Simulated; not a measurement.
# Do the potentials matter for GW? GaN (F-43m) at Γ

Wanted: the error that frozen cores and pseudisation leave in GW for GaN (F-43m).

Calculated with an electronic-structure code; G0W0 on PBE, plane waves, several kinds of atomic data.

**1. Set-up**

Symmetry: F-43m, No. 216, cubic system. The conventional cell has a = 4.507 Å, b = 4.507 Å, c = 4.507 Å, α = 90.00°, β = 90.00°, γ = 90.00°. Nearest to Ga lie 4 N at 1.95 Å. N has 4 Ga at 1.95 Å nearest. Farther neighbours and most contacts between anions are not listed.

The cell and positions are those that the Materials Project relaxed with its own functionals (PBE, PBE+U or r2SCAN), kept fixed. This is not the form that GaN usually takes at ambient conditions.

**2. PAW set soft_1 data**

Now the one-shot GW correction: screening in the RPA, then the self-energy of the levels asked for. This step takes PAW set soft_1 files.

This step: G0W0 on PBE, plane waves, PAW; PAW set soft_1.

input.yaml

```yaml
crystal:
  lattice:
    - [0.0, 2.2535006075, 2.2535006075]
    - [2.2535006075, 0.0, 2.2535006075]
    - [2.2535006075, 2.2535006075, 0.0]
  atoms:
    - { symbol: Ga, position: [0.0, 0.0, 0.0] }
    - { symbol: "N", position: [0.75, 0.75, 0.75] }
kpoints:
  mp_grid: { grid: [6, 6, 6] }
hamiltonian:
  xc: pbe
  pseudopotentials: { kind: paw, paw: { folder: soft_1 } }
scf:
  occupations: { method: fixed }
gw:
  n_empty_bands: 95
  ecut_chi: 150.0
  qp_bands: [v6, c3]
  qp_kpoints: [[0, 0, 0]]
  screening: { model: contour_deformation }
```

Run with:

```console
$ dft run input.yaml --threads 4 --pin off --max-ram 138240MiB --backend cuda --events-out ev --progress --plain --runs-dir out --devices 1 --max-vram 26GiB
```

Numbers of over 12 decimals in the logs are rounded to 6 here.

The program printed:

```text
GPUs: using 1 of 1 available (devices: 1).
Engine: dft, x86_64-unknown-linux-gnu
Pseudopotentials: kind: paw
Pseudopotential: Ga, paw, valence charge 13, recommended cutoff 420 eV (normal), soft_1/Ga.paw
Pseudopotential: N, paw, valence charge 5, recommended cutoff 420 eV (normal), soft_1/N.paw
Functional definition: PBE
  parameter kappa = 0.804
  parameter beta = 0.066725
  exchange = pbe_x(kappa = kappa, mu = beta*pi^2/3)
  correlation = pbe_c(beta = beta)
device memory: the entry about to start is reckoned to put 0.4 GiB on a device that reports 65.4 GiB free (of which the cap on the GPU budget leaves the run 26.0 GiB)
GPU FFT provider: cuFFT
GPU libraries: cuBLAS 13.8.2, cuFFT 12.4.0, cuSOLVER 12.3.4
Crystal: 2 atoms, lattice volume = 22.888 Å³
Basis set: ecut = 420 eV, 459 PW (Γ)
Bands: 13, of which v1, the nominal top of the filled ones, is band 9 counted from 1 (8 counted from 0)
Symmetry: 24 space group operations
Space group: F-43m (ITA 216), of the structure as read, at distance tolerance 2.8e-5 Å
k-points: 16 of 216 (time reversal used)
Non-local potential: Ga, projectors of the file, l = 0: 2, l = 1: 2, l = 2: 3, l = 3: 1
Non-local potential: N, projectors of the file, l = 0: 2, l = 1: 2, l = 2: 1
PAW form: soft (Blöchl's): semilocal exchange-correlation on the pseudo side does not see the compensation charge
PAW one-centre angular grid: Ga, 590 points (default); XC on 64 Gauss nodes
PAW one-centre angular grid: N, 110 points (default); XC on 64 Gauss nodes
Initial density: superposition of atomic densities (chi_scale 0.1, normalization cell, long waves kept (reshape's long-wave potential 0.00 eV rms))
Initial wavefunctions: pseudopotential atomic-orbital guess
GPU buffer pool allocated for 13824 grid points (all kernels)
GPU transforms: local potential and band sums: pruned to the plane-wave sphere, on 24×24×24
Functional: x = pbe(κ = 0.804, μ = 0.219515), c = pbe(β = 0.066725)
SCF iter   1: F=—  HF=-4168.580142 eV  |F-HF|=—  |Δ(HF+E_count)|=         —  Δρ=1.12e-1  dr2=2.52e0  ethr=3.10e-3  ⟨swp⟩=4.0  Hψ=971  notcnv=0  defer=23
preconditioner: auto → none  [insulator: Δε(μ)=2.563 eV  Ē_g=19.108 eV  n_scr=8 (ndim 8)  ℏωp=32.9 eV  f_vac=0.000  ε∞_Penn≈4.0]
SCF iter   2: F=—  HF=-4168.026373 eV  |F-HF|=—  |Δ(HF+E_count)|=   5.54e-1  Δρ=6.15e-2  dr2=5.31e-1  ethr=3.10e-3  ⟨swp⟩=2.1  Hψ=527  notcnv=0  defer=4
SCF iter   3: F=—  HF=-4167.903265 eV  |F-HF|=—  |Δ(HF+E_count)|=   1.23e-1  Δρ=2.05e-2  dr2=4.69e-2  ethr=2.95e-3  ⟨swp⟩=2.0  Hψ=377  notcnv=0  defer=30
SCF iter   4: F=—  HF=-4167.901265 eV  |F-HF|=—  |Δ(HF+E_count)|=   2.00e-3  Δρ=7.85e-3  dr2=6.34e-3  ethr=2.61e-4  ⟨swp⟩=2.0  Hψ=370  notcnv=0  defer=30
SCF iter   5: F=—  HF=-4167.898470 eV  |F-HF|=—  |Δ(HF+E_count)|=   2.80e-3  Δρ=7.38e-4  dr2=5.48e-5  ethr=3.52e-5  ⟨swp⟩=2.0  Hψ=376  notcnv=0  defer=30
SCF iter   6: F=—  HF=-4167.898507 eV  |F-HF|=—  |Δ(HF+E_count)|=   3.69e-5  Δρ=2.17e-4  dr2=5.40e-6  ethr=3.05e-7  ⟨swp⟩=2.0  Hψ=502  notcnv=0  defer=28
SCF iter   7: F=-4167.898508 eV  HF=-4167.898508 eV  |F-HF|=3.90e-8  |Δ(HF+E_count)|=   1.10e-6  Δρ=2.73e-5  dr2=7.23e-8  ethr=5.56e-10  ⟨swp⟩=3.8  Hψ=912  notcnv=0
SCF 1 converged in 7 iterations: F = -4167.898508 eV  dr2 = 7.23e-8
[...]
device memory: the entry about to start is reckoned to put 0.5 GiB on a device that reports 65.4 GiB free (of which the cap on the GPU budget leaves the run 26.0 GiB)
NSCF: frozen V_eff on 16 k-points, pencils in batches of 32, up to order 52
[...]
device memory: the entry about to start is reckoned to put 2.1 GiB on a device that reports 65.4 GiB free (of which the cap on the GPU budget leaves the run 26.0 GiB)
NSCF: frozen V_eff on 16 k-points
G₀W₀ screening: q 1/16
[... further progress lines ...]
device memory: the entry about to start is reckoned to put 0.3 GiB on a device that reports 65.3 GiB free (of which the cap on the GPU budget leaves the run 26.0 GiB)
NSCF: frozen V_eff on 1 k-points
device memory: the entry about to start is reckoned to put 0.3 GiB on a device that reports 65.3 GiB free (of which the cap on the GPU budget leaves the run 26.0 GiB)
NSCF: frozen V_eff on 1 k-points
SCF converged after 7 iterations
Free energy (F): -4167.898508 eV
Harris-Foulkes:  -4167.898508 eV  (|F-HF|=3.90e-8)
Internal energy: -4167.898508 eV  (E = F + TS)
E sigma→0 (E₀):  -4167.898508 eV
Fermi energy:    9.643192 eV
--- Per-component energies (eV) ---
  E_band       = -5.778965
  E_kinetic    = 240.861782
  E_local      = -1414.469760  (includes V_loc(G=0)·N_el)
  E_nonlocal   = -54.737378
  E_hartree    = 894.762485
  E_xc         = -122.346110
  E_vxc        = -130.975521  (∫ρ·V_xc dr)
  E_paw        = -2124.535386  (= ΣΔE_a)
  E_vpaw       = -435.989621  (= ΣTr[D̂ρ^β])
  E_aug_tail   = 0.000814  (compensation charges beyond the density's cutoff)
  E_ewald      = -1587.434954
  E_smearing   = -0.000000  (= −TS)
  E_closure    = -0.000000  (closes the sum)
  Σ components = -4167.898508   (vs F -4167.898508, Δ=0.00e0)
--- Band table (eV; the first three rows and the last of 16) ---
  k-point 0: bands = [... 5 lower, -3.5295, 9.6432, 9.6432, 9.6432, 11.3598, 19.9572, 19.9572, 19.9572]
  k-point 1: bands = [... 5 lower, -3.5309, 7.3592, 9.3721, 9.3721, 12.9712, 18.9074, 20.3123, 20.3123]
  k-point 2: bands = [... 5 lower, -3.0440, 4.2865, 8.8919, 8.8919, 14.1041, 18.2822, 20.2797, 20.2797]
  k-point 15: bands = [... 5 lower, -1.6207, 3.8140, 6.2140, 6.2161, 14.9389, 17.5514, 20.9493, 20.9996]
--- G₀W₀: contour deformation, 7 samples at zero and on the imaginary axis and 4 off it, 216 q-points, 95 empty bands' worth ---
  eigenvalues of the whole cell's RPA ε∞ on this k-mesh (on a slab, of 1 + 4πα/V) = 6.6120, 6.6120, 6.6120; static W/v taken at q = 0 is 0.151240
  bands read: the sum over 104 bands ends inside a degenerate multiplet in 4 slots, whose members it reads at an even weight; the widest, k=0: bands 103 to 105 (counted from 1) at 2/3 each
  `?` marks the rows in doubt; gw_qp.tsv's column doubts and the gw_qp event give each row's grounds
    ik  band        ε_KS         Σx   Σc(E_QP)       V_xc       Z   E_QP_lin       E_QP  E_QP is
     0     4     -3.8454   -55.5289    10.2453   -42.2161  0.7340    -7.0171    -6.9129  root ?
     0     5     -3.5295   -56.8984    10.2035   -43.5140  0.7393    -6.8129    -6.7104  root ?
     0     6     -3.5295   -56.8984    10.2035   -43.5140  0.7393    -6.8129    -6.7104  root ?
     0     7      9.6432   -23.8986     3.0225   -20.2668  0.7633     9.0266     9.0339  root
     0     8      9.6432   -23.8986     3.0225   -20.2668  0.7633     9.0266     9.0339  root
     0     9      9.6432   -23.8986     3.0225   -20.2668  0.7633     9.0266     9.0339  root
     0    10     11.3598   -11.4771    -3.7413   -15.7129  0.7973    11.8581    11.8543  root
     0    11     19.9572    -7.8736    -5.3898   -13.9060  0.7907    20.6088    20.5997  root
     0    12     19.9572    -7.8736    -5.3898   -13.9060  0.7907    20.6088    20.5997  root
```

Wall time 5.4 s (1 × NVIDIA H100 80GB HBM3 (shared by 3 runs) with 4 threads of AMD EPYC 7R13 (Zen 3), shared host); peak memory 1 GiB.

Reading the cycles: dr2 is the Hartree energy of the density residual (eV), the measure of convergence; HF is the Harris–Foulkes estimate of the energy, which meets the free energy F at convergence.

Numbers from this step:

```yaml
bands_summed: 104
rpa_eps_infinity_on_this_mesh_eigenvalues: 6.612, 6.612, 6.612
plane_waves_in_the_screening_matrix: 113
q_points_in_the_mesh: 216
least_direct_g0w0_gap_on_the_computed_points: 2.820 eV
```

**3. Hard PAW data**

This step: G0W0 on PBE, plane waves, PAW.

input.yaml, as its differences from that of step 2:

```diff
@@ -12,3 +12,3 @@
   xc: pbe
-  pseudopotentials: { kind: paw, paw: { folder: soft_1 } }
+  pseudopotentials: { kind: paw, source: dft }
 scf:
```

The program printed:

```text
GPUs: using 1 of 1 available (devices: 1).
[...]
GPU FFT provider: cuFFT
GPU libraries: cuBLAS 13.8.2, cuFFT 12.4.0, cuSOLVER 12.3.4
Crystal: 2 atoms, lattice volume = 22.888 Å³
Basis set: ecut = 1020 eV, 1687 PW (Γ)
Bands: 17, of which v1, the nominal top of the filled ones, is band 13 counted from 1 (12 counted from 0)
Symmetry: 24 space group operations
[...]
k-points: 16 of 216 (time reversal used)
[...]
GPU buffer pool allocated for 64000 grid points (all kernels)
[...]
SCF iter   1: F=—  HF=-8799.419879 eV  |F-HF|=—  |Δ(HF+E_count)|=         —  Δρ=1.00e-1  dr2=2.20e0  ethr=3.10e-3  ⟨swp⟩=5.0  Hψ=1247  notcnv=0  defer=30
[...]
SCF iter   7: F=-8798.878951 eV  HF=-8798.878951 eV  |F-HF|=3.37e-8  |Δ(HF+E_count)|=   1.12e-6  Δρ=3.16e-5  dr2=8.40e-8  ethr=3.85e-10  ⟨swp⟩=5.9  Hψ=1424  notcnv=0
SCF 1 converged in 7 iterations: F = -8798.878951 eV  dr2 = 8.40e-8
[...]
NSCF: frozen V_eff on 16 k-points, pencils in batches of 32, up to order 68
[...]
NSCF: frozen V_eff on 16 k-points
G₀W₀ screening: q 1/16
[... further progress lines ...]
[...]
SCF converged after 7 iterations
Free energy (F): -8798.878951 eV
[...]
Internal energy: -8798.878951 eV  (E = F + TS)
E sigma→0 (E₀):  -8798.878951 eV
Fermi energy:    11.053618 eV
[...]
--- Band table (eV; the first three rows and the last of 16) ---
  k-point 0: bands = [... 9 lower, -2.1282, 11.0536, 11.0536, 11.0536, 12.7852, 21.3639, 21.3639, 21.3639]
  k-point 1: bands = [... 9 lower, -2.1295, 8.7716, 10.7826, 10.7826, 14.3939, 20.3190, 21.7194, 21.7194]
  k-point 2: bands = [... 9 lower, -1.6395, 5.6971, 10.3029, 10.3029, 15.5255, 19.6963, 21.6865, 21.6865]
  k-point 15: bands = [... 9 lower, -0.2143, 5.2244, 7.6251, 7.6268, 16.3505, 18.9661, 22.3602, 22.4157]
[...]
0     8     -2.4433   -55.5429    10.4415   -42.2231  0.7371    -5.3985    -5.3217  root
     0     9     -2.1282   -56.9122    10.4126   -43.5206  0.7413    -5.1793    -5.1072  root
     0    10     -2.1282   -56.9122    10.4126   -43.5206  0.7413    -5.1793    -5.1072  root
     0    11     11.0536   -23.8999     3.0263   -20.2659  0.7640    10.4390    10.4460  root
     0    12     11.0536   -23.8999     3.0263   -20.2659  0.7640    10.4390    10.4460  root
     0    13     11.0536   -23.8999     3.0263   -20.2659  0.7640    10.4390    10.4460  root
     0    14     12.7852   -11.4456    -3.7509   -15.6854  0.7980    13.2777    13.2741  root
     0    15     21.3639    -7.8577    -5.3832   -13.8806  0.7919    22.0125    22.0035  root
     0    16     21.3639    -7.8577    -5.3832   -13.8806  0.7919    22.0125    22.0035  root
```

The job ended after 6.8 s (1 × NVIDIA H100 80GB HBM3 (shared by 3 runs) with 4 threads; peak memory 1.1 GiB).

Numbers from this step:

- bands summed: 108
- RPA ε∞ on this mesh (eigenvalues): 6.584, 6.584, 6.584
- plane waves in the screening matrix: 113
- q-points in the mesh: 216
- least direct G0W0 gap on the computed points: 2.828 eV

**4. Norm-conserving data**

This step: G0W0 on PBE, plane waves, norm-conserving pseudopotentials.

input.yaml, as its differences from that of step 3:

```diff
@@ -12,3 +12,3 @@
   xc: pbe
-  pseudopotentials: { kind: paw, source: dft }
+  pseudopotentials: { kind: nc }
 scf:
```

The program printed:

```text
GPUs: using 1 of 1 available (devices: 1).
[...]
GPU FFT provider: cuFFT
GPU libraries: cuBLAS 13.8.2, cuFFT 12.4.0, cuSOLVER 12.3.4
Crystal: 2 atoms, lattice volume = 22.888 Å³
Basis set: ecut = 1240 eV, 2229 PW (Γ)
Bands: 13, of which v1, the nominal top of the filled ones, is band 9 counted from 1 (8 counted from 0)
Symmetry: 24 space group operations
[...]
k-points: 16 of 216 (time reversal used)
[...]
0     7     10.5993   -23.8841     3.0135   -20.2392  0.7638     9.9601     9.9678  root
     0     8     10.5993   -23.8841     3.0135   -20.2392  0.7638     9.9601     9.9678  root
     0     9     10.5993   -23.8841     3.0135   -20.2392  0.7638     9.9601     9.9678  root
     0    10     12.3355   -11.4494    -3.7498   -15.7014  0.7979    12.8416    12.8377  root
     0    11     20.9024    -7.9505    -5.4041   -13.9712  0.7917    21.5274    21.5190  root
     0    12     20.9024    -7.9505    -5.4041   -13.9712  0.7917    21.5274    21.5190  root
[key lines of the parts left out:]
SCF converged after 7 iterations
Free energy (F): -2376.329325 eV
Fermi energy:    10.599341 eV
```

Run time: 7 s. Hardware: 1 × NVIDIA H100 80GB HBM3 (shared by 3 runs) with 4 threads; peak memory 1.1 GiB; 8.6 s of CPU time.

This step gave:

| Item | Value |
| --- | --- |
| bands summed | 104 |
| RPA ε∞ on this mesh (eigenvalues) | 6.569, 6.569, 6.569 |
| plane waves in the screening matrix | 113 |
| least direct G0W0 gap on the computed points | 2.870 eV |

**5. All-electron data**

This step: G0W0 on PBE, plane waves, all-electron datasets made for the crystal.

input.yaml, as its differences from that of step 4:

```diff
@@ -12,3 +12,3 @@
   xc: pbe
-  pseudopotentials: { kind: nc }
+  pseudopotentials: { kind: all_electron }
 scf:
```

The program printed:

```text
GPUs: using 1 of 1 available (devices: 1).
[...]
GPU FFT provider: cuFFT
GPU libraries: cuBLAS 13.8.2, cuFFT 12.4.0, cuSOLVER 12.3.4
Crystal: 2 atoms, lattice volume = 22.888 Å³
Basis set: ecut = 2700 eV, 7391 PW (Γ), exchange–correlation on 120×120×120 points (8 copies of the dense FFT grid, shifted against one another)
Bands: 23, of which v1, the nominal top of the filled ones, is band 19 counted from 1 (18 counted from 0)
[...]
0    17     13.0790   -23.8965     3.0241   -20.2657  0.7641    12.4653    12.4723  root
     0    18     13.0790   -23.8965     3.0241   -20.2657  0.7641    12.4653    12.4723  root
     0    19     13.0790   -23.8965     3.0241   -20.2657  0.7641    12.4653    12.4723  root
     0    20     14.8116   -11.4492    -3.7538   -15.6895  0.7981    15.3017    15.2981  root
     0    21     23.3888    -7.8547    -5.3868   -13.8828  0.7923    24.0394    24.0300  root
     0    22     23.3888    -7.8547    -5.3868   -13.8828  0.7923    24.0394    24.0300  root
[key lines of the parts left out:]
SCF converged after 7 iterations
Free energy (F): -54390.853756 eV
Fermi energy:    13.078981 eV
```

The job ended after 15 s (1 × NVIDIA H100 80GB HBM3 (shared by 3 runs) with 4 threads; peak memory 1.6 GiB).

Numbers from this step:

- bands summed: 114
- RPA ε∞ on this mesh (eigenvalues): 6.583, 6.583, 6.583
- plane waves in the screening matrix: 113
- least direct G0W0 gap on the computed points: 2.826 eV

**6. The levels at Γ**

PBE levels at Γ, in eV from the top filled level at Γ, which need not be the valence top:

```csv
band,PAW set soft_1,hard PAW,norm-conserving,all-electron
v6,-13.489,-13.497,-13.579,-13.497
v5,-13.173,-13.182,-13.272,-13.182
v4,-13.173,-13.182,-13.272,-13.182
v3,0.000,0.000,0.000,0.000
v2,0.000,0.000,0.000,0.000
v1,0.000,0.000,0.000,0.000
c1,1.717,1.732,1.736,1.733
c2,10.314,10.310,10.303,10.310
c3,10.314,10.310,10.303,10.310
```

G0W0 levels at Γ, in eV from the top filled level at Γ, which need not be the valence top:

```csv
band,PAW set soft_1,hard PAW,norm-conserving,all-electron
v6,-15.947,-15.768,-16.039,-15.750
v5,-15.744,-15.553,-15.853,-15.536
v4,-15.744,-15.553,-15.853,-15.536
v3,0.000,0.000,0.000,0.000
v2,0.000,0.000,0.000,0.000
v1,0.000,0.000,0.000,0.000
c1,2.820,2.828,2.870,2.826
c2,11.566,11.557,11.551,11.558
c3,11.566,11.557,11.551,11.558
```

Times are wall times on 1 × NVIDIA H100 80GB HBM3 (shared by 3 runs) with 4 threads of AMD EPYC 7R13 (Zen 3), shared host, good to a factor of about two.

```csv
data,cutoff (eV),plane waves,electrons,time,host memory (GiB)
PAW set soft_1,420,459,18.0,5.4 s,1.0
hard PAW,1020,1687,26.0,6.8 s,1.1
norm-conserving,1240,2229,18.0,7 s,1.1
all-electron,2700,7391,38.0,15 s,1.6
```

**7. Summary of results**

- PAW set soft_1: direct gap at Γ 2.82 eV (start 1.72 eV)
- hard PAW: direct gap at Γ 2.83 eV (start 1.73 eV)
- norm-conserving: direct gap at Γ 2.87 eV (start 1.74 eV)
- all-electron: direct gap at Γ 2.83 eV (start 1.73 eV)
- settings: 6×6×6 mesh, 95 empty bands, screening to 150 eV

Against the all-electron run, the direct G0W0 gap at Γ differs by −0.01 eV (PAW set soft_1), +0.002 eV (hard PAW) and +0.04 eV (norm-conserving), and the starting gap by −0.02, −0.001 and +0.004 eV. The largest difference in any level is −0.32 eV, for v5 on norm-conserving data. All runs share mesh, empty bands and screening cutoff, which are modest; harder data converge more slowly in bands, so part of the differences is basis error. The many-body steps are scalar-relativistic: spin-orbit coupling is not in them.

[Paths, hosts, dates, memory and timing lines, banners, echoed tables and standing remarks are left out of the program output.]

[Logs are printed without paths, hosts, clocks, repeated set-up lines and the standing remarks that a program may print on its own settings, such as how far it seeks lower states.]

[Runs of the session that timed out or met a known fault of the program may be left out.]

[Cells called generated may have been cut or substituted from an entry of the Crystallography Open Database or the Materials Project.]

[Hosts, paths, dates, database ids (printed as entryN), source tags and the programs' standing remarks are cut or masked in the printed files.]
